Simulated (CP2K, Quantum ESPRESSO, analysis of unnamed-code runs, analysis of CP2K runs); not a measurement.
# Levels of H_i (8-fold void) in LiF (Fm-3m), rung by rung (CP2K), part 2 of 2

Question: at which Fermi levels does H_i (8-fold void) in LiF (Fm-3m) change its charge, and how much of the answer depends on the basis and the functional? The model is a cell of 64 host atoms with 1 H put in.

CP2K 2026.2; CP2K Gaussian and plane waves DFT, PBEsol, SR-DZVP basis, GTH potentials; charged supercells in a uniform background, point-charge correction with alignment at far sites; the defect is named by its starting site, which the atom put in leaves on relaxing, at some charges or all; energies and band edges count from a defect-free reference that was run again at each level.

So far. Step 2 (Band edges): The gap at this level is 8.50 eV.

### Step 3. Relaxing each charge state (continued)

Level of this step: CP2K Gaussian and plane waves DFT, PBEsol, SR-DZVP basis, GTH potentials; relaxation of all atoms of a defect supercell (CP2K).

Relaxation path (22 of 34):

| step | energy less that of the first step (eV) |
| --- | --- |
| 0 | 0.0000 |
| 2 | -0.5941 |
| 3 | -0.6608 |
| 5 | -0.7156 |
| 6 | -0.7301 |
| 8 | -0.7166 |
| 9 | -0.7421 |
| 11 | -0.7458 |
| 13 | -0.7432 |
| 14 | -0.7035 |
| 16 | -0.7208 |
| 17 | -0.7443 |
| 19 | -0.7414 |
| 20 | -0.6849 |
| 22 | -0.7270 |
| 24 | -0.3882 |
| 25 | -0.7395 |
| 27 | -0.7449 |
| 28 | -0.7484 |
| 30 | -0.7495 |
| 31 | -0.7497 |
| 33 | -0.8023 |

The atoms that moved most (Å, the mean shift of all atoms taken out):

| atom | dx | dy | dz | length |
| --- | --- | --- | --- | --- |
| F54 | -0.128 | 0.135 | -0.157 | 0.243 |
| F55 | 0.120 | -0.136 | -0.161 | 0.242 |
| F56 | 0.122 | 0.166 | 0.124 | 0.241 |
| Li52 | 0.130 | 0.126 | -0.103 | 0.208 |
| F53 | -0.073 | -0.103 | 0.139 | 0.188 |
| Li51 | 0.143 | -0.072 | 0.095 | 0.186 |
| Li49 | -0.078 | -0.089 | -0.141 | 0.184 |
| Li50 | -0.021 | 0.123 | 0.029 | 0.129 |

Neighbours of H65 at the end:

| atom | distance (Å) |
| --- | --- |
| Li49 | 1.870 |
| Li51 | 1.871 |
| Li50 | 1.878 |
| Li52 | 1.918 |
| F53 | 1.942 |
| F54 | 1.961 |
| F56 | 1.962 |
| F55 | 1.962 |

Energies on the run's own zero. States near gap, by row:

| spin | k | band | energy (eV) | filled by count |
| --- | --- | --- | --- | --- |
| up | 0 | 157 | -0.8411 | 1 |
| up | 0 | 158 | -0.6602 | 1 |
| up | 0 | 159 | -0.6591 | 1 |
| up | 0 | 160 | -0.6582 | 1 |
| up | 0 | 161 | 2.792 | 1 |
| up | 0 | 162 | 8.04 | 0 |
| up | 0 | 163 | 9.973 | 0 |
| up | 0 | 164 | 9.976 | 0 |
| up | 0 | 165 | 9.983 | 0 |
| down | 0 | 156 | -0.8221 | 1 |
| down | 0 | 157 | -0.8206 | 1 |
| down | 0 | 158 | -0.6371 | 1 |
| down | 0 | 159 | -0.6366 | 1 |
| down | 0 | 160 | -0.6279 | 1 |
| down | 0 | 161 | 5.008 | 0 |
| down | 0 | 162 | 8.099 | 0 |
| down | 0 | 163 | 10.01 | 0 |
| down | 0 | 164 | 10.01 | 0 |

The states that were run, at the zone centre alone, on 1 thread of Arm Neoverse V2, shared host:

| charge | moment (μB) | outcome | structures computed | largest displacement of a host atom from its site (Å) | lowest empty less highest filled level (eV) |
| --- | --- | --- | --- | --- | --- |
| −1 | 0 | converged | 16 | 0.48 | 4.39 |
| +1 | 0 | converged | 25 | 0.39 | 8.32 |
| 0 | 1 | converged | 34 | 0.23 | 2.22 |

Against the host's sites the lattice moves most at charge −1 (0.48 Å); the smallest move among the states is 0.23 Å.

At charge +1 the atom put in ends 0.90 Å from where it was put, so the defect's name tells the start alone.

### Step 4. Corrections and levels

A charged cell interacts with its images and the background. The point-charge term, screened by the static dielectric constant, takes that out, and the potential far from the defect is aligned with the host's. Chemical potentials: F (F2 molecule), H (H2 molecule) and Li (bcc), run alike.

By state, in eV; the first energy still holds the atoms taken out or put in:

| charge | moment (μB) | energy over the host, electrons at the valence top | point-charge term | potential shift at far sites | its spread | correction |
| --- | --- | --- | --- | --- | --- | --- |
| −1 | 0 | -7.343 | 0.266 | -0.032 | 0.047 | 0.298 |
| 0 | 1 | -12.008 | 0.000 | - | - | 0.000 |
| +1 | 0 | -18.217 | 0.266 | 0.009 | 0.066 | 0.275 |

Potentials at atomic sites for charge −1, some of the atoms; distances and the model charge refer to the site on which the defect was built:

| atom | distance from that site (Å) | potential less the host's (eV) | point-charge model (eV) |
| --- | --- | --- | --- |
| Li51 | 1.689 | 0.747 | 0.391 |
| F53 | 2.207 | 0.390 | 0.188 |
| F38 | 3.379 | -0.075 | -0.009 |
| Li36 | 3.398 | -0.121 | -0.011 |
| F64 | 3.430 | -0.013 | -0.013 |
| Li58 | 3.469 | -0.111 | -0.016 |
| Li2 | 4.438 | -0.186 | -0.089 |
| Li1 | 4.480 | -0.146 | -0.091 |
| F48 | 4.516 | -0.111 | -0.093 |
| F29 | 4.568 | -0.091 | -0.094 |
| F16 | 5.312 | -0.096 | -0.130 |

Over the charge states the far sites scatter by a standard deviation of up to 0.07 eV about the model once its mean shift is taken off, which is the uncertainty of the alignment.

Limit set by the element alone; other compounds of these elements are not counted. Chemical potentials from the elements' reference states: F 0.00 eV, Li -5.92 eV, H 0.00 eV. Formation energies (F-rich), with the Fermi level at the valence top and at the conduction bottom (gap 8.50 eV):

| charge | at valence top (eV) | at conduction bottom (eV) | correction included (eV) |
| --- | --- | --- | --- |
| +1 | -2.42 | 6.09 | 0.28 |
| 0 | 3.52 | 3.52 | 0.00 |
| −1 | 8.48 | -0.02 | 0.30 |

Fermi level (eV), lowest formation energy (eV) and a bar from the least value:
```
     0.00      -2.42 
     0.77      -1.64 ####
     1.54      -0.87 #########
     2.32      -0.10 #############
     3.09       0.67 #################
     3.86       1.44 #####################
     4.64       2.22 ##########################
     5.41       3.00 ##############################
     6.18       2.30 ##########################
     6.96       1.52 ######################
     7.73       0.75 ##################
     8.50      -0.02 #############
```

Limit set by the element alone; other compounds of these elements are not counted. Chemical potentials from the elements' reference states: Li 0.00 eV, F -5.92 eV, H 0.00 eV. Formation energies (Li-rich), with the Fermi level at the valence top and at the conduction bottom (gap 8.50 eV):

| charge | at valence top (eV) | at conduction bottom (eV) | correction included (eV) |
| --- | --- | --- | --- |
| +1 | -2.42 | 6.09 | 0.28 |
| 0 | 3.52 | 3.52 | 0.00 |
| −1 | 8.48 | -0.02 | 0.30 |

| Fermi level (eV) | lowest formation energy (eV) |
| --- | --- |
| 0.00 | -2.42 |
| 0.77 | -1.64 |
| 1.54 | -0.87 |
| 2.32 | -0.10 |
| 3.09 | 0.67 |
| 3.86 | 1.44 |
| 4.64 | 2.22 |
| 5.41 | 3.00 |
| 6.18 | 2.30 |
| 6.96 | 1.52 |
| 7.73 | 0.75 |
| 8.50 | -0.02 |

So at this level: (+1/0) at 5.93 eV (6.21 without the correction) and (0/−1) at 4.96 eV (4.67 without the correction), in a gap of 8.50 eV. Charge 0 is not the lowest at any Fermi level, so the levels next to it are not crossed: the charge changes at (+1/−1), 5.45 eV. At the zone centre alone a defect band is sampled at one point, which in cells of this size can move these levels by tenths of an eV or more.

### Step 5. CP2K, HSE06, UZH-DZVP, ADMM, Γ

PBEsol makes the gap too small and spreads bound carriers. HSE06 mixes in exact exchange, which the auxiliary density matrix method (ADMM) makes affordable here, with the basis and potentials made for hybrids (UZH-DZVP); a short PBE run supplies the starting orbitals and screens the integrals. The structures are kept, so only the electrons respond.

File defect.inp:

```
&GLOBAL
  PROJECT defect
  RUN_TYPE ENERGY
  PRINT_LEVEL LOW
&END GLOBAL
&FORCE_EVAL
  METHOD QS
  &DFT
    BASIS_SET_FILE_NAME BASIS_MOLOPT_UZH
    BASIS_SET_FILE_NAME BASIS_ADMM_UZH
    POTENTIAL_FILE_NAME POTENTIAL_UZH
    CHARGE 1
    &AUXILIARY_DENSITY_MATRIX_METHOD
      ADMM_TYPE ADMM2
      EXCH_CORRECTION_FUNC PBEX
    &END AUXILIARY_DENSITY_MATRIX_METHOD
    WFN_RESTART_FILE_NAME start-RESTART.wfn
    &MGRID
      CUTOFF 500
      REL_CUTOFF 45
      NGRIDS 5
    &END MGRID
    &QS
      METHOD GPW
      MIN_PAIR_LIST_RADIUS -1
      EPS_DEFAULT 1.0E-10
    &END QS
    &SCF
      SCF_GUESS RESTART
      EPS_SCF 1.0E-6
      MAX_SCF 16
      &OT ON
        MINIMIZER DIIS
        PRECONDITIONER FULL_SINGLE_INVERSE
        ENERGY_GAP 0.001
      &END OT
      &OUTER_SCF ON
        EPS_SCF 1.0E-6
        MAX_SCF 12
      &END OUTER_SCF
    &END SCF
    &XC
      &XC_FUNCTIONAL
        &HYB_GGA_XC_HSE06
        &END HYB_GGA_XC_HSE06
      &END XC_FUNCTIONAL
      &HF
        FRACTION 0.25
        &SCREENING
          EPS_SCHWARZ 1.0E-6
          SCREEN_ON_INITIAL_P T
        &END SCREENING
        &MEMORY
          MAX_MEMORY 1265
        &END MEMORY
        &INTERACTION_POTENTIAL
          POTENTIAL_TYPE SHORTRANGE
          OMEGA 0.11
        &END INTERACTION_POTENTIAL
      &END HF
    &END XC
    &PRINT
      &MULLIKEN ON
        &EACH
          QS_SCF 0
          GEO_OPT 0
          CELL_OPT 0
          MD 0
        &END EACH
        ADD_LAST NUMERIC
      &END MULLIKEN
      &MO_CUBES ON
        NHOMO 8
        NLUMO 5
        WRITE_CUBE F
        &EACH
          QS_SCF 0
          GEO_OPT 0
          CELL_OPT 0
          MD 0
        &END EACH
        ADD_LAST NUMERIC
      &END MO_CUBES
      &E_DENSITY_CUBE ON
        STRIDE 2 2 2
        &EACH
          QS_SCF 0
          GEO_OPT 0
          CELL_OPT 0
          MD 0
        &END EACH
        ADD_LAST NUMERIC
      &END E_DENSITY_CUBE
      &V_HARTREE_CUBE ON
        STRIDE 2 2 2
        &EACH
          QS_SCF 0
          GEO_OPT 0
          CELL_OPT 0
          MD 0
        &END EACH
        ADD_LAST NUMERIC
      &END V_HARTREE_CUBE
    &END PRINT
  &END DFT
  &SUBSYS
    &CELL
      A 8.1668544000 0.0000000000 0.0000000000
      B 0.0000000000 8.1668544000 0.0000000000
      C 0.0000000000 0.0000000000 8.1668544000
      PERIODIC XYZ
    &END CELL
    &COORD
      Li  0.0094380000 0.0165080000 -0.0004950000
      Li  0.0037150000 2.0241280000 2.0513320000
[... 48 atom lines left out ...]
      Li  6.1289230000 3.9641520000 2.0486230000
[... 1 atom line left out ...]
      F   4.0482190000 4.0471510000 2.0772950000
      F   4.2887450000 6.0011870000 0.2040630000
      F   6.1291130000 4.0773340000 -0.0078300000
      F   5.9178000000 6.0002250000 1.8391580000
[... 8 atom lines left out ...]
      H   5.1048640000 5.9629940000 1.0214060000
    &END COORD
    &KIND Li
      BASIS_SET DZVP-MOLOPT-PBE0-GTH-q3
      POTENTIAL GTH-PBE0-q3
      BASIS_SET AUX_FIT admm-dz-q3
    &END KIND
    &KIND F
      BASIS_SET DZVP-MOLOPT-PBE0-GTH-q7
      POTENTIAL GTH-PBE0-q7
      BASIS_SET AUX_FIT admm-dz-q7
    &END KIND
    &KIND H
      BASIS_SET DZVP-MOLOPT-PBE0-GTH-q1
      POTENTIAL GTH-PBE0-q1
      BASIS_SET AUX_FIT admm-dz-q1
    &END KIND
    &PRINT
      &ATOMIC_COORDINATES ON
      &END ATOMIC_COORDINATES
      &CELL ON
      &END CELL
    &END PRINT
  &END SUBSYS
  &PRINT
    &FORCES ON
    &END FORCES
  &END PRINT
&END FORCE_EVAL
```

File start.inp:

```
&GLOBAL
  PROJECT start
  RUN_TYPE ENERGY
  PRINT_LEVEL LOW
&END GLOBAL
&FORCE_EVAL
  METHOD QS
  &DFT
    BASIS_SET_FILE_NAME BASIS_MOLOPT_UZH
    BASIS_SET_FILE_NAME BASIS_ADMM_UZH
    POTENTIAL_FILE_NAME POTENTIAL_UZH
    CHARGE 1
    &MGRID
      CUTOFF 500
      REL_CUTOFF 45
      NGRIDS 5
    &END MGRID
    &QS
      METHOD GPW
      EPS_DEFAULT 1.0E-10
    &END QS
    &SCF
      SCF_GUESS ATOMIC
      EPS_SCF 1.0E-4
      MAX_SCF 16
      &OT ON
        MINIMIZER DIIS
        PRECONDITIONER FULL_ALL
        ENERGY_GAP 0.001
      &END OT
      &OUTER_SCF ON
        EPS_SCF 1.0E-4
        MAX_SCF 12
      &END OUTER_SCF
    &END SCF
    &XC
      &XC_FUNCTIONAL PBE
      &END XC_FUNCTIONAL
    &END XC
    &PRINT
      &MULLIKEN ON
        &EACH
          QS_SCF 0
          GEO_OPT 0
          CELL_OPT 0
          MD 0
        &END EACH
        ADD_LAST NUMERIC
      &END MULLIKEN
      &MO_CUBES ON
        NHOMO 8
        NLUMO 5
        WRITE_CUBE F
        &EACH
          QS_SCF 0
          GEO_OPT 0
          CELL_OPT 0
          MD 0
        &END EACH
        ADD_LAST NUMERIC
      &END MO_CUBES
    &END PRINT
  &END DFT
  &SUBSYS
    &CELL
      A 8.1668544000 0.0000000000 0.0000000000
      B 0.0000000000 8.1668544000 0.0000000000
      C 0.0000000000 0.0000000000 8.1668544000
      PERIODIC XYZ
    &END CELL
    &COORD
      Li  0.0094380000 0.0165080000 -0.0004950000
      Li  0.0037150000 2.0241280000 2.0513320000
[... 48 atom lines left out ...]
      Li  6.1289230000 3.9641520000 2.0486230000
[... 1 atom line left out ...]
      F   4.0482190000 4.0471510000 2.0772950000
      F   4.2887450000 6.0011870000 0.2040630000
      F   6.1291130000 4.0773340000 -0.0078300000
      F   5.9178000000 6.0002250000 1.8391580000
[... 8 atom lines left out ...]
      H   5.1048640000 5.9629940000 1.0214060000
    &END COORD
    &KIND Li
      BASIS_SET DZVP-MOLOPT-PBE0-GTH-q3
      POTENTIAL GTH-PBE0-q3
    &END KIND
    &KIND F
      BASIS_SET DZVP-MOLOPT-PBE0-GTH-q7
      POTENTIAL GTH-PBE0-q7
    &END KIND
    &KIND H
      BASIS_SET DZVP-MOLOPT-PBE0-GTH-q1
      POTENTIAL GTH-PBE0-q1
    &END KIND
    &PRINT
      &ATOMIC_COORDINATES ON
      &END ATOMIC_COORDINATES
      &CELL ON
      &END CELL
    &END PRINT
  &END SUBSYS
  &PRINT
    &FORCES ON
    &END FORCES
  &END PRINT
&END FORCE_EVAL
```

Launch:

```sh
$ OMP_NUM_THREADS=1 cp2k.psmp -i start.inp -o start.out
$ OMP_NUM_THREADS=1 cp2k.psmp -i defect.inp -o defect.out
```

Numbers of over 12 decimals in the logs are rounded to 6 here.

The program printed:

```text
CP2K| version string:                                       CP2K version 2026.2
 CP2K| Input file name                                                defect.inp

[...]
GLOBAL| Basis set file name                                    BASIS_MOLOPT_UZH
 GLOBAL| Potential file name                                       POTENTIAL_UZH
[...]
GLOBAL| Project name                                                     defect
 GLOBAL| Run type                                                         ENERGY
[...]
GLOBAL| Total number of message passing processes                             1
 GLOBAL| Number of threads for this process                                    1
[...]
CELL| Volume [angstrom^3]:                                           544.708859
 CELL| Vector a [angstrom]:       8.167     0.000     0.000   |a| =     8.166854
 CELL| Vector b [angstrom]:       0.000     8.167     0.000   |b| =     8.166854
 CELL| Vector c [angstrom]:       0.000     0.000     8.167   |c| =     8.166854
 CELL| Angle (b,c), alpha [degree]:                                    90.000000
 CELL| Angle (a,c), beta  [degree]:                                    90.000000
 CELL| Angle (a,b), gamma [degree]:                                    90.000000
 CELL| Numerically orthorhombic:                                             YES
 CELL| Periodicity                                                           XYZ

[...]
TOTAL NUMBERS AND MAXIMUM NUMBERS

  Total number of            - Atomic kinds:                                   3
                             - Atoms:                                         65
                             - Shell sets:                                    65
[...]
Hartree-Fock Exchange energy:                               -42.036967

  Total energy:                                             -1019.101223

  outer SCF iter =    1 RMS gradient =   0.85E-06 energy =      -1019.1012228673
  outer SCF loop converged in   1 iterations or    9 steps

 The electron density is written in Cube    file format to the file:

 defect-ELECTRON_DENSITY-1_0.cube

 !-----------------------------------------------------------------------------!
                     Mulliken Population Analysis

 #  Atom  Element  Kind  Atomic population                           Net charge
       1     Li       1          2.249516                              0.750484
       2     Li       1          2.241169                              0.758831
       3     Li       1          2.250211                              0.749789
[...]
64     F        2          7.742458                             -0.742458
      65     H        3          0.733424                              0.266576
 # Total charge                            320.000000                  1.000000

 !-----------------------------------------------------------------------------!

  Eigenvalues of the occupied subspace spin            1
 ---------------------------------------------
      -1.68041539     -1.67963520     -1.67209183     -1.67061797
      -1.67013088     -1.66972671     -1.66916396     -1.66819446
      -1.66745319     -1.66613178     -1.66576285     -1.66546188
[...]
-0.08168767     -0.07744307     -0.07725557     -0.07660572
 Fermi Energy [eV] :   -2.084548

  Using OT eigensolver for additional unoccupied orbitals spin            1
  Lowest Eigenvalues of the unoccupied subspace spin            1
 -----------------------------------------------------
 OT| Eigensolver reached convergence in 205 iterations
       0.30838929      0.37544029      0.39061238      0.40038735
       0.40218543

 HOMO - LUMO gap [eV] :   10.476247

 ENERGY| Total FORCE_EVAL ( QS ) energy [hartree]          -1019.101223
```

By state, in eV; the first energy still holds the atoms taken out or put in:

| charge | moment (μB) | energy over the host, electrons at the valence top | point-charge term | potential shift at far sites | its spread | correction |
| --- | --- | --- | --- | --- | --- | --- |
| −1 | 0 | -6.305 | 0.266 | -0.038 | 0.046 | 0.304 |
| 0 | 1 | -12.188 | 0.000 | - | - | 0.000 |
| +1 | 0 | -19.528 | 0.266 | 0.017 | 0.067 | 0.282 |

Against the first level the gap goes from 8.50 to 10.68 eV, and the level that moves most, (0/−1), from 4.96 to 6.19 eV; counted from the conduction bottom it moves by 0.95 eV, so it follows the conduction band more closely, by this count alone (no common zero is set between the two levels of method). Charge 0 is not the lowest at any Fermi level, so the levels next to it are not crossed: the charge changes at (+1/−1), 6.62 eV.

### Step 6. Side by side

Gap and levels in eV, each above its own valence top:

| level of method | gap | (+1/0) | (0/−1) | runs |
| --- | --- | --- | --- | --- |
| CP2K, PBEsol, SR-DZVP, Γ | 8.50 | 5.93 | 4.96 | relaxations |
| CP2K, HSE06, UZH-DZVP, ADMM, Γ | 10.68 | 7.06 | 6.19 | single points |

Formation energies in eV with the Fermi level at the valence top and the elements as references, each run at its own level:

| level of method | +1 | 0 | −1 |
| --- | --- | --- | --- |
| CP2K, PBEsol, SR-DZVP, Γ | -2.42 | 3.52 | 8.48 |
| CP2K, HSE06, UZH-DZVP, ADMM, Γ | -3.36 | 3.69 | 9.88 |

### Step 7. What came out

```
gap of the host (CP2K, PBEsol)                         : 8.50 eV
gap with HSE06                                         : 10.68 eV
level (plus 1/minus 1), CP2K, PBEsol, SR-DZVP, Γ       : 5.45 eV above the valence top
level (plus 1/minus 1), CP2K, HSE06, UZH-DZVP, ADMM, Γ : 6.62 eV above the valence top
```

In words: At the level trusted most (CP2K, HSE06, UZH-DZVP, ADMM, Γ) the charge changes at 6.62 eV (+1/−1) above the valence top, in a gap of 10.68 eV. HSE06, with its own basis and potentials, opens the gap by 2.18 eV, and the levels move by 1.12 to 1.22 eV against the valence top (levels between neighbouring charges, crossed or not); a relaxation under the hybrid, not done here, would move them further. CP2K warns that the screened exchange reaches further than half the cell and that total energies may suffer; neither this nor the small auxiliary basis was tested against a larger cell or plane waves, so the hybrid's gap and levels are rough. The formation energy turns negative for some Fermi levels (F-rich), which would push the Fermi level away from there. The formation energy turns negative for some Fermi levels (Li-rich), which would push the Fermi level away from there. Only the charges −1, 0 and +1 were placed; others may be stable too. With its standard share of exact exchange, a screened hybrid still makes the gap of so wide-gap an insulator too small, which bears on the distance of the levels from both edges. What this leaves open: sampling at the zone centre alone can move energies of charged and open-shell states by tenths of an eV or more in cells of this size; the images are only 8.2 Å apart; where a gas molecule sets a chemical potential or the host's formation energy, its binding is uncorrected.

[Logs are printed without paths, hosts, clocks, repeated set-up lines and the standing remarks that a program may print on its own settings, such as how far it seeks lower states.]

[Hosts, paths, dates, database ids (printed as entryN), source tags and the programs' standing remarks are cut or masked in the printed files.]

[For some hosts the program warned that the k-mesh of the response run may be too coarse for force constants and the static dielectric constant; such warnings are not shown here.]

[Charge tables in the logs are Mulliken or Hirshfeld populations, whose sizes and signs can differ; where basis functions stand at a vacancy, SIESTA counts their charge against the missing atom's valence.]

[In relaxation paths of CP2K, step 0 can be the structure after the first move, since the trajectory file begins there, and the last row can be the final structure solved once more.]

[This study's Quantum ESPRESSO runs used version 7.5.]
